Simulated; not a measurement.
# Au_C in C (Fd-3m), charge +1

Wanted: the geometry of Au_C at charge +1 in C (Fd-3m), and the states that it brings. We take a cell of 128 host atoms with 1 C taken out and 1 Au put in.

Method: plane-wave PAW DFT, PBEsol; relaxation and single points of a defect supercell at fixed charge in a uniform background.

## 1. Starting point

The cell holds 128 atoms: 127 C and 1 Au. Its edges and angles: a = 10.052 Å, b = 10.052 Å, c = 10.052 Å, α = 60.0°, β = 60.0°, γ = 60.0°. It derives from C (space group Fd-3m). Nearest the centre at fractional (0.500, 0.500, 0.500): Au85 at 0.00 Å, C86 at 1.54 Å, C54 at 1.54 Å, C78 at 1.54 Å, C84 at 1.54 Å, C53 at 2.51 Å, C55 at 2.51 Å, C83 at 2.51 Å. The cell carries charge +1.

Known beforehand: the electronic dielectric constant, 5.87, and the static one, 5.87, from a response run on this crystal (DFPT, PBEsol) at that run's own cell.

The cell's shortest repeat is 10.1 Å.

## 2. Geometry, PBEsol

Random displacements of about 0.05 Å break the site symmetry at the start, so that the relaxation can reach a distorted minimum if there is one. Forces are taken at one point at (¼, ¼, ¼). The cell holds 1 electron fewer than the neutral one, with a uniform background that keeps it neutral on the whole.

File qp1.relax/input.yaml:

```yaml
crystal:
  lattice:
    - [0.0, 1.77688093, 1.77688093]
    - [1.77688093, 0.0, 1.77688093]
    - [1.77688093, 1.77688093, 0.0]
  atoms:
    - { symbol: C, position: [0.0, 0.0, 0.0] }
    - { symbol: C, position: [0.25, 0.25, 0.25] }
  supercell: [4, 4, 4]
  defects: [{ substitution: { at: 84, symbol: Au } }]
total_charge: 1
basis:
  ecutwfc: 420
  xc_grid: 2
hamiltonian:
  xc: pbesol
  pseudopotentials: { kind: paw, paw: { folder: soft_1 }, xc_functional: pbe }
kpoints:
  mp_grid: { grid: [1, 1, 1], shift: [0.25, 0.25, 0.25] }
scf:
  occupations: { method: fixed }
  max_iter: 80
output:
  forces: true
  charged_corrections: { epsilon: 5.87, static_epsilon: 5.87 }
relax:
  f_tol: 0.02
  max_steps: 80
  random_displacement: { amplitude: 0.05, seed: 7939 }
checkpoint:
  write: "../qp1.relax.run"
  compress: false
  write_wavefunctions: true
  write_every: 100000
```

The run is started by

```console
$ dft run input.yaml --threads 4 --pin off --max-ram 7536MiB --backend cpu --events-out ev --progress --plain --runs-dir out
```

Numbers of over 12 decimals in the logs are rounded to 6 here.

What it wrote:

```text
[... repeated set-up lines and file paths are left out, and long positions are rounded to six places ...]
Engine: dft, x86_64-unknown-linux-gnu
Pseudopotentials: kind: paw
Pseudopotential: C, paw, valence charge 4, recommended cutoff 420 eV (normal), soft_1/C.paw
Pseudopotential: Au, paw, valence charge 19, recommended cutoff 420 eV (normal), soft_1/Au.paw
Functional definition: PBEsol
  exchange = pbesol_x
  correlation = pbesol_c
Crystal: 128 atoms, lattice volume = 718.100 Å³
Basis set: ecut = 420 eV, 14163 PW (Γ), exchange–correlation on 144×144×144 points (8 copies of the dense FFT grid, shifted against one another)
Bands: 391, of which v1, the nominal top of the filled ones, is band 263 counted from 1 (262 counted from 0)
Symmetry: 1 space group operations
k-points: 1
Non-local potential: C, projectors of the file, l = 0: 2, l = 1: 2, l = 2: 1
Non-local potential: Au, projectors of the file, l = 0: 3, l = 1: 2, l = 2: 2, l = 3: 1
PAW form: soft (Blöchl's): semilocal exchange-correlation on the pseudo side does not see the compensation charge
PAW frozen core: C, regenerated for the run's functional, and the local potential with it (the file was generated under x = pbe(κ = 0.804, μ = 0.219515), c = pbe(β = 0.066725))
PAW frozen core: Au, regenerated for the run's functional, and the local potential with it (the file was generated under x = pbe(κ = 0.804, μ = 0.219515), c = pbe(β = 0.066725))
PAW one-centre angular grid: C, 110 points (default); XC on 64 Gauss nodes
PAW one-centre angular grid: Au, 590 points (default); XC on 64 Gauss nodes
Initial density: superposition of atomic densities (chi_scale 0.1, normalization cell, long waves kept (reshape's long-wave potential 0.01 eV rms))
Initial wavefunctions: pseudopotential atomic-orbital guess
Functional: x = pbesol(κ = 0.804, μ = 0.123457), c = pbesol(β = 0.046)
SCF iter   1: F=—  HF=-44349.884798 eV  |F-HF|=—  |Δ(HF+E_count)|=         —  Δρ=1.48e-1  dr2=1.26e2  ethr=3.10e-3  ⟨swp⟩=4.0  Hψ=1317  notcnv=0  defer=124
preconditioner: auto → Resta (q_TF=auto, 2.590 Å⁻¹)  ε∞=4.4  [insulator: Δε(μ)=0.157 eV  Ē_g=17.184 eV  n_scr=180 (ndim 8)  ℏωp=31.5 eV  f_vac=0.000  ε∞_Penn≈4.4]
SCF iter   2: F=—  HF=-44315.942853 eV  |F-HF|=—  |Δ(HF+E_count)|=    3.39e1  Δρ=7.86e-2  dr2=3.25e1  ethr=3.10e-3  ⟨swp⟩=5.0  Hψ=673  notcnv=0  defer=126
SCF iter   3: F=—  HF=-44306.081979 eV  |F-HF|=—  |Δ(HF+E_count)|=    9.86e0  Δρ=3.02e-2  dr2=7.26e0  ethr=3.10e-3  ⟨swp⟩=4.0  Hψ=673  notcnv=0  defer=125
SCF iter   4: F=—  HF=-44304.157640 eV  |F-HF|=—  |Δ(HF+E_count)|=    1.92e0  Δρ=1.27e-2  dr2=1.07e0  ethr=1.38e-3  ⟨swp⟩=4.0  Hψ=538  notcnv=0  defer=126
SCF iter   5: F=—  HF=-44304.316920 eV  |F-HF|=—  |Δ(HF+E_count)|=   1.59e-1  Δρ=1.70e-2  dr2=2.35e0  ethr=2.04e-4  ⟨swp⟩=3.0  Hψ=539  notcnv=0  defer=126
SCF iter   6: F=—  HF=-44303.997216 eV  |F-HF|=—  |Δ(HF+E_count)|=   3.20e-1  Δρ=4.51e-3  dr2=1.39e-1  ethr=2.04e-4  ⟨swp⟩=3.0  Hψ=536  notcnv=0  defer=126
SCF iter   7: F=—  HF=-44304.055066 eV  |F-HF|=—  |Δ(HF+E_count)|=   5.79e-2  Δρ=9.31e-3  dr2=6.60e-1  ethr=2.65e-5  ⟨swp⟩=3.0  Hψ=666  notcnv=0  defer=126  recentre
SCF iter   8: F=—  HF=-44303.995611 eV  |F-HF|=—  |Δ(HF+E_count)|=   5.95e-2  Δρ=7.65e-3  dr2=4.43e-1  ethr=2.65e-5  ⟨swp⟩=3.0  Hψ=537  notcnv=0  defer=126
SCF iter   9: F=—  HF=-44304.009563 eV  |F-HF|=—  |Δ(HF+E_count)|=   1.40e-2  Δρ=7.04e-3  dr2=3.81e-1  ethr=2.65e-5  ⟨swp⟩=3.0  Hψ=275  notcnv=0  defer=126
SCF iter  10: F=—  HF=-44303.990163 eV  |F-HF|=—  |Δ(HF+E_count)|=   1.94e-2  Δρ=4.42e-3  dr2=1.51e-1  ethr=2.65e-5  ⟨swp⟩=2.0  Hψ=272  notcnv=0  defer=120
SCF iter  11: F=—  HF=-44303.984825 eV  |F-HF|=—  |Δ(HF+E_count)|=   5.34e-3  Δρ=3.88e-3  dr2=1.12e-1  ethr=2.65e-5  ⟨swp⟩=2.0  Hψ=274  notcnv=0  defer=120
SCF iter  12: F=—  HF=-44303.983559 eV  |F-HF|=—  |Δ(HF+E_count)|=   1.27e-3  Δρ=4.55e-4  dr2=1.65e-3  ethr=2.12e-5  ⟨swp⟩=1.0  Hψ=271  notcnv=0  defer=120
SCF iter  13: F=—  HF=-44303.982778 eV  |F-HF|=—  |Δ(HF+E_count)|=   7.81e-4  Δρ=5.98e-4  dr2=2.71e-3  ethr=3.13e-7  ⟨swp⟩=1.0  Hψ=391  notcnv=0  defer=120
SCF iter  14: F=—  HF=-44303.982758 eV  |F-HF|=—  |Δ(HF+E_count)|=   1.99e-5  Δρ=3.54e-4  dr2=9.53e-4  ethr=3.13e-7  ⟨swp⟩=1.0  Hψ=271  notcnv=0  defer=120
SCF iter  15: F=—  HF=-44303.982774 eV  |F-HF|=—  |Δ(HF+E_count)|=   1.62e-5  Δρ=5.62e-4  dr2=2.42e-3  ethr=1.81e-7  ⟨swp⟩=1.0  Hψ=271  notcnv=0  defer=120  recentre
SCF iter  16: F=—  HF=-44303.982773 eV  |F-HF|=—  |Δ(HF+E_count)|=   1.34e-6  Δρ=5.17e-4  dr2=2.07e-3  ethr=1.81e-7  ⟨swp⟩=1.0  Hψ=271  notcnv=0  defer=120
SCF iter  17: F=—  HF=-44303.982744 eV  |F-HF|=—  |Δ(HF+E_count)|=   2.84e-5  Δρ=6.30e-5  dr2=2.98e-5  ethr=1.81e-7  ⟨swp⟩=1.0  Hψ=271  notcnv=0  defer=120
SCF iter  18: F=—  HF=-44303.982744 eV  |F-HF|=—  |Δ(HF+E_count)|=   2.28e-7  Δρ=5.05e-5  dr2=1.90e-5  ethr=5.67e-9  ⟨swp⟩=1.0  Hψ=271  notcnv=0  defer=120
SCF iter  19: F=-44303.982743 eV  HF=-44303.982744 eV  |F-HF|=1.08e-6  |Δ(HF+E_count)|=   2.62e-7  Δρ=1.28e-5  dr2=1.30e-6  ethr=1.90e-9  ⟨swp⟩=2.0  Hψ=796  notcnv=0
SCF 1 converged in 19 iterations: F = -44303.982743 eV  dr2 = 1.30e-6
  greatest PAW one-centre occupation: 1.003 electrons in one spin orbital (limit 2), on the Au atom at site 84 (counted from 0), in its partial waves of l = 1
relax step   1: F+E_penalty+E_count = -44303.98274270 eV  Δ(F+E_penalty+E_count) = +0.000e0 eV  max|allowed force component| = 2.566e1 eV/Å  Δτ_max = 0.0000 Å  (19 SCF iters, dr2 threshold 1.00e-5 eV, accepted)
[... the SCF cycles and remarks between the steps are left out from here to the last step ...]
relax step   2: F+E_penalty+E_count = -44325.34140794 eV  Δ(F+E_penalty+E_count) = -2.136e1 eV  max|allowed force component| = 1.054e1 eV/Å  Δτ_max = 0.1949 Å  (11 SCF iters, dr2 threshold 1.00e-4 eV, accepted)
relax step   3: F+E_penalty+E_count = -44332.24738450 eV  Δ(F+E_penalty+E_count) = -6.906e0 eV  max|allowed force component| = 1.711e0 eV/Å  Δτ_max = 0.1972 Å  (6 SCF iters, dr2 threshold 1.00e-4 eV, accepted)
relax step   4: F+E_penalty+E_count = -44332.12775977 eV  Δ(F+E_penalty+E_count) = +1.196e-1 eV  max|allowed force component| = 1.805e0 eV/Å  Δτ_max = 0.2000 Å  (7 SCF iters, dr2 threshold 1.00e-4 eV, rejected (line search))
relax step   5: F+E_penalty+E_count = -44332.54463604 eV  Δ(F+E_penalty+E_count) = -2.973e-1 eV  max|allowed force component| = 3.348e-1 eV/Å  Δτ_max = 0.0695 Å  (9 SCF iters, accepted)
relax step   6: F+E_penalty+E_count = -44332.38909393 eV  Δ(F+E_penalty+E_count) = +1.555e-1 eV  max|allowed force component| = 1.691e0 eV/Å  Δτ_max = 0.1000 Å  (7 SCF iters, dr2 threshold 7.00e-6 eV, rejected (line search))
relax step   7: F+E_penalty+E_count = -44332.55256981 eV  Δ(F+E_penalty+E_count) = -7.934e-3 eV  max|allowed force component| = 1.132e-1 eV/Å  Δτ_max = 0.0252 Å  (9 SCF iters, accepted)
relax step   8: F+E_penalty+E_count = -44332.55488353 eV  Δ(F+E_penalty+E_count) = -2.314e-3 eV  max|allowed force component| = 2.435e-2 eV/Å  Δτ_max = 0.0078 Å  (7 SCF iters, dr2 threshold 8.01e-7 eV, accepted)
SCF iter   1: F=—  HF=-44332.555690 eV  |F-HF|=—  |Δ(HF+E_count)|=         —  Δρ=1.81e-4  dr2=2.30e-4  ethr=6.57e-7  ⟨swp⟩=4.0  Hψ=495  notcnv=0  defer=124
SCF iter   2: F=—  HF=-44332.555652 eV  |F-HF|=—  |Δ(HF+E_count)|=   3.80e-5  Δρ=7.98e-5  dr2=7.19e-5  ethr=4.37e-8  ⟨swp⟩=2.0  Hψ=538  notcnv=0  defer=120
SCF iter   3: F=—  HF=-44332.554947 eV  |F-HF|=—  |Δ(HF+E_count)|=   7.05e-4  Δρ=4.49e-5  dr2=8.43e-6  ethr=1.37e-8  ⟨swp⟩=2.0  Hψ=410  notcnv=0  defer=120
SCF iter   4: F=—  HF=-44332.554945 eV  |F-HF|=—  |Δ(HF+E_count)|=   1.77e-6  Δρ=1.39e-5  dr2=7.46e-7  ethr=1.60e-9  ⟨swp⟩=2.0  Hψ=531  notcnv=0  defer=120
SCF iter   5: F=—  HF=-44332.554945 eV  |F-HF|=—  |Δ(HF+E_count)|=   1.49e-7  Δρ=4.48e-6  dr2=1.62e-7  ethr=1.42e-10  ⟨swp⟩=2.0  Hψ=534  notcnv=0  defer=120
SCF iter   6: F=-44332.554945 eV  HF=-44332.554945 eV  |F-HF|=1.28e-8  |Δ(HF+E_count)|=   1.84e-8  Δρ=1.50e-6  dr2=1.89e-8  ethr=1.90e-11  ⟨swp⟩=4.0  Hψ=912  notcnv=0
SCF 9 converged in 6 iterations: F = -44332.554945 eV  dr2 = 1.89e-8
relax step   9: F+E_penalty+E_count = -44332.55494502 eV  Δ(F+E_penalty+E_count) = -6.149e-5 eV  max|allowed force component| = 1.688e-2 eV/Å  Δτ_max = 0.0014 Å  (6 SCF iters, accepted)
NSCF: frozen V_eff on 1 k-points
the band table was solved once a step of the walk had ended and its energy, with any forces and stress, was formed, with the checks that follow a solve (1767 applications of the Hamiltonian). They found nothing against the state; [...]
SCF converged after 6 iterations
Free energy (F): -44332.554945 eV
Harris-Foulkes:  -44332.554945 eV  (|F-HF|=1.28e-8)
Internal energy: -44332.554945 eV  (E = F + TS)
E sigma→0 (E₀):  -44332.554945 eV
Fermi energy:    15.456202 eV
--- Per-component energies (eV) ---
  E_band       = 2093.926167
  E_kinetic    = 12049.255545
  E_local      = -9609.816792  (includes V_loc(G=0)·N_el)
  E_nonlocal   = 3021.534953
  E_hartree    = 2880.283378
  E_xc         = -6245.613503
  E_vxc        = -7733.976816  (∫ρ·V_xc dr)
  E_paw        = -21795.623623  (= ΣΔE_a)
  E_vpaw       = -1393.641987  (= ΣTr[D̂ρ^β])
  E_aug_tail   = 0.004039  (compensation charges beyond the density's cutoff)
  E_ewald      = -24635.568231
  E_core_change = 2.989289  (= ΣΔE_core)
  E_smearing   = -0.000000  (= −TS)
  E_closure    = -0.000000  (closes the sum)
  E_deformation_potential = 22.235186  (in the stress; not in F)
  Σ components = -44332.554945   (vs F -44332.554945, Δ=0.00e0)
--- Forces (eV/Å), atoms counted from 1 ---
  atom   1  C      0.00002705     0.00024961    -0.00030234
  atom   2  C      0.00045214     0.00040662     0.00035519
  [... 50 atoms left out ...]
  atom  53  C      0.00070541    -0.00328937    -0.00181582
  atom  54  C      0.00053320    -0.00020177    -0.00940479
  atom  55  C      0.00137435    -0.00218298     0.00151747
  [... 5 atoms left out ...]
  atom  61  C      0.00093866     0.00007486     0.00251937
  [... 16 atoms left out ...]
  atom  78  C      0.00307364     0.01688216    -0.00568512
  atom  79  C      0.00097109    -0.00198113     0.00025299
  [... 4 atoms left out ...]
  atom  84  C      0.00174815    -0.00511438     0.00756549
  atom  85  Au     0.00132664    -0.01521950     0.00548579
  atom  86  C      0.00502628     0.00243264     0.00502487
  atom  87  C     -0.00038769    -0.00374576     0.00181463
  [... 41 atoms left out ...]
  max |Σ_I F_I| component: 6.22e-5 eV/Å
--- Charged-cell corrections in eV (Makov–Payne, q = +1.000 e, ε = 5.870) ---
  F (periodic)     = -44332.554945  (uncorrected; the corrections below are reported, never added to it)
  E_corr1          = +0.395605  (monopole, q²α_M/2εL)
  F Makov-Payne    = -44332.159340  (F + E_corr1; no measured alignment; for a localised charge, not one spread in a band: unchecked)
  no potential alignment in this run, which stands beside a crystal: run the host's input off dft write-host-input, and read the two finished runs by dft place-levels (neither reads a slab, a wire or a sheet, whose cell leaves a vacuum)
--- Band table (eV) ---
  k-point 0: bands = ["-93.5137", "-45.0901", "-44.9473", "-44.8746", [... 383 left out ...] "24.8177", "24.8525", "24.8873", "24.8888"]
--- Relaxed structure (9 steps of the walk, 7 accepted, 0 SCFs on fresh bases) ---
  F+E_penalty+E_count = -44332.55494502 eV   max|allowed force component| = 1.688e-2 eV/Å
  atoms:
    - { symbol: C, position: [-0.000219, -0.000538, 0.000217] }
    - { symbol: C, position: [0.062698, 0.061762, 0.062529] }
    [... 50 atoms left out ...]
    - { symbol: C, position: [0.247486, 0.500070, 0.500841] }
    - { symbol: C, position: [0.278434, 0.575352, 0.575940] }
    - { symbol: C, position: [0.245059, 0.501106, 0.755053] }
    [... 5 atoms left out ...]
    - { symbol: C, position: [0.245044, 0.754308, 0.501877] }
    [... 16 atoms left out ...]
    - { symbol: C, position: [0.575385, 0.270596, 0.569619] }
    - { symbol: C, position: [0.500220, 0.246294, 0.751151] }
    [... 4 atoms left out ...]
    - { symbol: C, position: [0.575241, 0.568856, 0.272103] }
    - { symbol: Au, position: [0.510211, 0.499169, 0.501067] }
    - { symbol: C, position: [0.570826, 0.583119, 0.583412] }
    - { symbol: C, position: [0.499691, 0.503175, 0.758574] }
    [... 41 atoms left out ...]
```

Wall time 78 s (4 threads of Intel Xeon Platinum 8488C (Sapphire Rapids), shared host); peak memory 2 GiB; 4.7 min of CPU time.

Step by step:

| step | energy less that of the first step (eV) | largest force component (eV/Å) |
| --- | --- | --- |
| 1 | 0.0000 | 25.6593 |
| 2 | -21.3587 | 10.5361 |
| 3 | -28.2646 | 1.7108 |
| 4 | -28.1450 | 1.8052 |
| 5 | -28.5619 | 0.3348 |
| 6 | -28.4064 | 1.6910 |
| 7 | -28.5698 | 0.1132 |
| 8 | -28.5721 | 0.0244 |
| 9 | -28.5722 | 0.0169 |

Relaxation steps 4, 6 were tried and not accepted.

The atoms that moved most (Å, from the sites as typed, ahead of the random displacement, the mean shift of all atoms taken out):

| atom | dx | dy | dz | length |
| --- | --- | --- | --- | --- |
| C86 | 0.297 | 0.206 | 0.209 | 0.417 |
| C78 | -0.246 | 0.140 | -0.203 | 0.348 |
| C84 | -0.240 | -0.199 | 0.139 | 0.341 |
| C54 | 0.189 | -0.149 | -0.147 | 0.282 |
| C93 | 0.086 | 0.023 | 0.058 | 0.106 |
| C87 | 0.085 | 0.057 | 0.024 | 0.105 |
| Au85 | 0.003 | 0.078 | 0.070 | 0.105 |
| C77 | -0.073 | 0.003 | -0.053 | 0.091 |

The largest force component ends at 0.0169 eV/Å, within the tolerance of 0.02 eV/Å. The energy fell by 28.57 eV, counted from the randomly displaced start.

Neighbours of Au85 at the end:

| atom | distance (Å) |
| --- | --- |
| C86 | 1.867 |
| C78 | 1.883 |
| C84 | 1.886 |
| C54 | 1.902 |
| C117 | 2.454 |
| C109 | 2.523 |
| C115 | 2.528 |
| C79 | 2.530 |
| C91 | 2.541 |
| C87 | 2.557 |
| C93 | 2.564 |

(Part 1 of 2 ends here.)

[Logs are printed without paths, hosts, clocks, repeated set-up lines and the standing remarks that a program may print on its own settings, such as how far it seeks lower states.]

[Hosts, paths, dates, database ids (printed as entryN), source tags and the programs' standing remarks are cut or masked in the printed files.]

[A defect's name tells the site on which it was built; relaxed atoms can leave that site.]

[For some hosts the program warned that the k-mesh of the response run may be too coarse for force constants and the static dielectric constant; such warnings are not shown here.]
